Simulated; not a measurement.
# H_P in BP (F-43m), charge +2, part 2 of 2

How does the lattice of BP (F-43m) respond to H_P at charge +2, and which states lie at the filling edge? The model is a cell of 54 host atoms with 1 P taken out and 1 H put in.

Plane-wave PAW DFT, r2SCAN and PBEsol; relaxation and single points of a defect supercell at fixed charge in a uniform background.

So far. Step 2 (Relaxing the atoms, r2SCAN): Among the atoms that came to bonding distance: B35–H10 1.25 Å (from 1.96).

### 3. Levels and charges at this geometry

Level of this step: plane-wave PAW DFT, r2SCAN; single point of a charged defect supercell on the structure relaxed with r2SCAN; PAW set soft_1.

This run also reports how far each state near the gap is spread.

The input, qp2.point/input.yaml:

```yaml
crystal:
  checkpoint: "../qp2.relax.run"
  host: checkpoint
total_charge: 2
basis:
  ecutwfc: 500
  xc_grid: 2
hamiltonian:
  xc: r2scan
  pseudopotentials: { kind: paw, paw: { folder: soft_1 } }
kpoints:
  mp_grid: { grid: [2, 2, 2], shift: [0.5, 0.5, 0.5] }
scf:
  occupations: { method: fixed }
  max_iter: 80
output:
  forces: true
  eigenvalues: true
  charged_corrections:
    epsilon: 9.31
    static_epsilon: 9.42
    defect_position: [0.25, 0.583333, 0.583333]
  eigenstates: { localisation: true }
  populations: true
checkpoint:
  read: "../qp2.relax.run"
  write: "../qp2.point.run"
  compress: false
  write_wavefunctions: false
  write_every: 100000
```

Launch:

```sh
> dft run input.yaml --threads 4 --pin off --max-ram 7536MiB --backend cpu --events-out ev --progress --plain --runs-dir out
```

Numbers of over 12 decimals in the logs are rounded to 6 here.

Log:

```text
[...]
crystal.checkpoint: the structure is that of <dir>, a `relax` run, at its step 9: its result, under r2scan at a charge of 2 e; 54 atoms read, 0 with a starting moment; crystal.structure_sha256 for this input is
[...]
Crystal: 54 atoms, lattice volume = 630.129 Å³
Basis set: ecut = 500 eV, 16049 PW (Γ), exchange–correlation on 144×144×144 points (8 copies of the dense FFT grid, shifted against one another)
Bands: 159, of which v1, the nominal top of the filled ones, is band 105 counted from 1 (104 counted from 0)
Symmetry: 1 space group operations
[...]
k-points: 4 of 8 (time reversal used)
[...]
SCF iter   1: F=—  HF=-24020.944139 eV  |F-HF|=—  |Δ(HF+E_count)|=         —  Δρ=6.98e-7  dr2=5.51e-9  dr2_τ=7.26e-11  ethr=8.30e-12  ⟨swp⟩=3.0  Hψ=1474  notcnv=0
[...]
SCF iter   2: F=-24020.944139 eV  HF=-24020.944139 eV  |F-HF|=7.09e-10  |Δ(HF+E_count)|=   1.24e-9  Δρ=4.80e-7  dr2=2.54e-9  dr2_τ=2.06e-11  ethr=2.62e-12  ⟨swp⟩=2.0  Hψ=1072  notcnv=0
SCF 1 converged in 2 iterations: F = -24020.944139 eV  dr2 = 2.54e-9
[...]
SCF converged after 2 iterations
Free energy (F): -24020.944139 eV
[...]
Internal energy: -24020.944139 eV  (E = F + TS)
E sigma→0 (E₀):  -24020.944139 eV
Fermi energy:    8.453261 eV
[...]
--- Forces (eV/Å), atoms counted from 1 ---
  atom   1  B     -0.00109144    -0.00021028    -0.00025508
  atom   2  P     -0.00035555    -0.00045255    -0.00106362
  [... 7 atoms left out ...]
  atom  10  H     -0.00866056    -0.00827730    -0.01141002
  [... 1 atom left out ...]
  atom  12  P     -0.00220786    -0.00186133     0.00784868
  [... 3 atoms left out ...]
  atom  16  P     -0.00661418     0.00633057    -0.00399334
  atom  17  B      0.00838489    -0.00438521    -0.00326218
  [... 4 atoms left out ...]
  atom  22  P     -0.00337240     0.00396654     0.00522658
  [... 3 atoms left out ...]
  atom  26  P     -0.00341729     0.00192531     0.00459056
  [... 1 atom left out ...]
  atom  28  P      0.00588800    -0.00515537    -0.00277028
  atom  29  B     -0.00468229     0.00742629    -0.00324074
  [... 3 atoms left out ...]
  atom  33  B     -0.00501280    -0.00569665     0.00424422
  [... 1 atom left out ...]
  atom  35  B      0.00669010     0.00542481     0.00778665
  [... 19 atoms left out ...]
  max |Σ_I F_I| component: 3.66e-3 eV/Å
--- Charged-cell corrections in eV (Makov–Payne, q = +2.000 e, ε = 9.310 of the electrons, 9.420 with the ions) ---
[...]
E_corr1          = +1.042146  (monopole, q²α_M/2εL)
  F Makov-Payne    = n/a  (the rows are of the electrons' constant alone; dft place-levels tells what screens the charge)
[...]
--- Band table (eV) ---
[...]
[... further k-points left out ...]
--- Löwdin populations: 54 sites ---
  site symbol       q [e]
     0      B      3.6092
     1      P      4.2709
  [... 7 atoms left out ...]
     9      H      0.9538
  [... 1 atom left out ...]
    11      P      4.2603
  [... 3 atoms left out ...]
    15      P      4.2603
    16      B      3.2951
  [... 4 atoms left out ...]
    21      P      4.2679
  [... 3 atoms left out ...]
    25      P      4.2680
  [... 1 atom left out ...]
    27      P      4.2603
    28      B      3.2951
  [... 3 atoms left out ...]
    32      B      3.2950
  [... 1 atom left out ...]
    34      B      3.5998
  [... 19 atoms left out ...]
  spilling = 0.008337 (of n_electrons = 210.000000)
```

The job ended after 25 s (4 threads of Arm Neoverse V1, shared host; peak memory 2.5 GiB; 99 s of CPU time).

States next to the filling edge at the first k-point, on the run's own zero (eigenstates.tsv). The participation number counts the atoms that a state is spread over, of 54; bands count from 0.

```
spin  band  energy (eV)  occupation  participation  largest share on  share
both    99        7.381        2.00           43.9               B19   0.03
both   100        7.631        2.00           46.4               B11   0.04
both   101        7.631        2.00           46.4               B39   0.04
both   102        7.704        2.00           45.0                B9   0.04
both   103        8.453        2.00           43.2                B9   0.04
both   104        8.453        2.00           43.2                B9   0.04
both   105        8.951        0.00           14.1               B17   0.14
both   106       10.399        0.00           11.5               B29   0.21
both   107       10.399        0.00           11.5               B33   0.26
both   108       10.858        0.00           52.0                P4   0.03
both   109       10.920        0.00           47.2               B33   0.05
```

Under r2SCAN at the first k-point of a 2×2×2 shifted mesh, the highest filled state is spread over 43 of 54 atoms, and the lowest empty one, 0.50 eV above it, is spread over 14 of 54 atoms.

Valence electrons by atom (Löwdin), nearest atoms first, with the excess over far atoms of the same element, which can also hold differences between inequivalent host sites (the log counts sites from 0):

```
atom  distance from the centre (Å)  electrons  excess
 H10                          0.73      0.954       -
 B35                          1.98      3.600   0.008
 B29                          2.31      3.295  -0.296
 B33                          2.32      3.295  -0.297
 B17                          2.32      3.295  -0.296
 P28                          3.19      4.260  -0.010
 P12                          3.20      4.260  -0.010
 P16                          3.20      4.260  -0.010
```

### 4. Single point, PBEsol

PBEsol on the same structure is run to see how far the result rests on the functional, though not on the errors that semilocal functionals share. This run also reports how far each state near the gap is spread.

The input, qp2.pbesol/input.yaml:

```yaml
crystal:
  checkpoint: "../qp2.relax.run"
  host: checkpoint
total_charge: 2
basis:
  ecutwfc: 420
  xc_grid: 2
hamiltonian:
  xc: pbesol
  pseudopotentials: { kind: paw, paw: { folder: soft_1 }, xc_functional: pbe }
kpoints:
  mp_grid: { grid: [2, 2, 2], shift: [0.5, 0.5, 0.5] }
scf:
  occupations: { method: fermi_dirac, width: 0.01 }
  max_iter: 80
output:
  forces: true
  eigenvalues: true
  charged_corrections:
    epsilon: 9.31
    static_epsilon: 9.42
    defect_position: [0.25, 0.583333, 0.583333]
  eigenstates: { localisation: true }
  populations: true
checkpoint:
  write: "../qp2.pbesol.run"
  compress: false
  write_wavefunctions: false
  write_every: 100000
```

Log:

```text
[...]
Crystal: 54 atoms, lattice volume = 630.129 Å³
Basis set: ecut = 420 eV, 12339 PW (Γ), exchange–correlation on 144×144×144 points (8 copies of the dense FFT grid, shifted against one another)
Bands: 159, of which v1, the nominal top of the filled ones, is band 105 counted from 1 (104 counted from 0)
Symmetry: 1 space group operations
[...]
k-points: 4 of 8 (time reversal used)
[...]
SCF iter   1: F=—  HF=-23435.013553 eV  |F-HF|=—  |Δ(HF+E_count)|=         —  Δρ=9.01e-2  dr2=5.75e1  ethr=3.10e-3  ⟨swp⟩=6.8  Hψ=3166  notcnv=0  defer=114
[...]
SCF iter   9: F=-23415.835975 eV  HF=-23415.835976 eV  |F-HF|=4.44e-8  |Δ(HF+E_count)|=   2.05e-7  Δρ=2.40e-6  dr2=8.10e-8  ethr=4.76e-11  ⟨swp⟩=18.0  Hψ=5149  notcnv=0
SCF 1 converged in 9 iterations: F = -23415.835975 eV  dr2 = 8.10e-8
[...]
SCF converged after 9 iterations
Free energy (F): -23415.835975 eV
[...]
atom  29  B      0.01741846    -0.00367161     0.01872872
  [... 3 atoms left out ...]
  atom  33  B      0.01715485     0.01634332    -0.00679379
  [... 1 atom left out ...]
  atom  35  B      0.18669920     0.18557508     0.18710697
  [... 19 atoms left out ...]
  max |Σ_I F_I| component: 1.44e-6 eV/Å
[...]
E_corr1          = +1.042146  (monopole, q²α_M/2εL)
[...]
--- Band table (eV) ---
[...]
[... further k-points left out ...]
--- Löwdin populations: 54 sites ---
  site symbol       q [e]
     0      B      3.6057
     1      P      4.2790
  [... 7 atoms left out ...]
     9      H      0.9253
  [... 1 atom left out ...]
    11      P      4.2668
  [... 3 atoms left out ...]
    15      P      4.2667
    16      B      3.3161
  [... 4 atoms left out ...]
    21      P      4.2731
  [... 3 atoms left out ...]
    25      P      4.2731
  [... 1 atom left out ...]
    27      P      4.2667
    28      B      3.3161
  [... 3 atoms left out ...]
    32      B      3.3160
  [... 1 atom left out ...]
    34      B      3.6100
  [... 19 atoms left out ...]
  spilling = 0.007628 (of n_electrons = 210.000000)
[key lines of the parts left out:]
Fermi energy:    8.621307 eV
```

It took 37 s on 4 threads; peak memory 2 GiB; 2.3 min of CPU time.

The column dr2 measures how far the density is from self-consistency, as an energy; F and HF (Harris–Foulkes) agree once it is small.

Under PBEsol at a 2×2×2 shifted mesh the largest force component on this structure is 0.19 eV/Å, so it isn't at rest in these settings.

Under PBEsol at the first k-point of a 2×2×2 shifted mesh, the highest filled state is spread over 43 of 54 atoms, and the lowest empty one, 0.33 eV above it, is spread over 15 of 54 atoms.

From the caveats of place-levels on the r2SCAN run of this state at a 2×2×2 shifted mesh, each cut to its opening words:

- charge +2: it parts from the run at its places by a charge that spreads by about 1.4 Å along one vector (1.4 Å or more is wide), by its potential at epsilon 9.31, taken [...]
- charge +2: a band-filling correction moves a carrier to the host's band edge, which changes its energy by -0.168 eV
- charge +2: its alignment with the host at atomic sites is doubtful: the mean over the far sites moves by -0.3005 eV from their farther parts to their nearer, more than [...]

### 5. Outcome

```yaml
charge: +2
total_moment: none, the run has no spin polarisation
energy_gained_in_the_first_finished_relaxation_of_this_state_as_set_up: 2.96 eV, from the randomly displaced start
largest_displacement_from_the_ideal_sites_r2scan: 0.73 Å
neighbours_of_h10_r2scan: B 1.25, P 2.63, P 2.63, P 2.63, B 2.65, B 2.66, B 2.66 Å
move_of_h10_off_its_site: 0.73 Å
highest_filled_state_at_the_first_k_point_r2scan_2x2x2_shifted_mesh: spread over 43 of 54 atoms
lowest_empty_state_at_the_first_k_point_r2scan_2x2x2_shifted_mesh: 0.50 eV above it, spread over 14 of 54 atoms
highest_filled_state_at_the_first_k_point_pbesol_2x2x2_shifted_mesh: spread over 43 of 54 atoms
lowest_empty_state_at_the_first_k_point_pbesol_2x2x2_shifted_mesh: 0.33 eV above it, spread over 15 of 54 atoms
```

**Reading.** At charge +2 the cell relaxes by 2.96 eV from its start (a figure that depends in part on that start) in its first finished relaxation; after the last one (r2SCAN) atoms stand up to 0.73 Å from the ideal sites; at the first k-point (r2SCAN, 2×2×2 shifted mesh) the highest filled state is spread over 43 of 54 atoms and the lowest empty one lies 0.50 eV above it. place-levels (r2SCAN) holds charge +2 at 0 μB (lowest) and 2 μB (0.59 eV over the lowest), and puts (+3/+2) at 0.00 eV (with band filling) (no change of the lowest state) and (+2/+1) at -0.27 eV (with band filling) (no change of the lowest state) above the valence top, with a gap of 1.41 eV. The energy fell by 2.962 eV from the randomly displaced start; against the sites as typed, H10 ends farthest off, by 0.73 Å, once the mean shift is taken out. H10 ends 0.73 Å from where it was put, so the defect's name tells the start alone. Against a neutral run at the same places, place-levels reads the difference in charge as wide (1.39 Å where it is widest against the cell, wide from 1.36 Å); the carrier so read can be that of either run. Under r2SCAN at a 2×2×2 shifted mesh, the place-levels run that reads this state adds a band-filling term of -0.17 eV, which it does where it finds carriers beyond a band edge of the host. Under PBEsol at a 2×2×2 shifted mesh, the place-levels run that reads this state adds a band-filling term of -0.34 eV, which it does where it finds carriers beyond a band edge of the host. What this leaves open (r2SCAN results): r2SCAN makes the gap too small and tends to spread out bound carriers.

[Logs are printed without paths, hosts, clocks, repeated set-up lines and the standing remarks that a program may print on its own settings, such as how far it seeks lower states.]

[Hosts, paths, dates, database ids (printed as entryN), source tags and the programs' standing remarks are cut or masked in the printed files.]

[A defect's name tells the site on which it was built; relaxed atoms can leave that site.]

[For some hosts the program warned that the k-mesh of the response run may be too coarse for force constants and the static dielectric constant; such warnings are not shown here.]
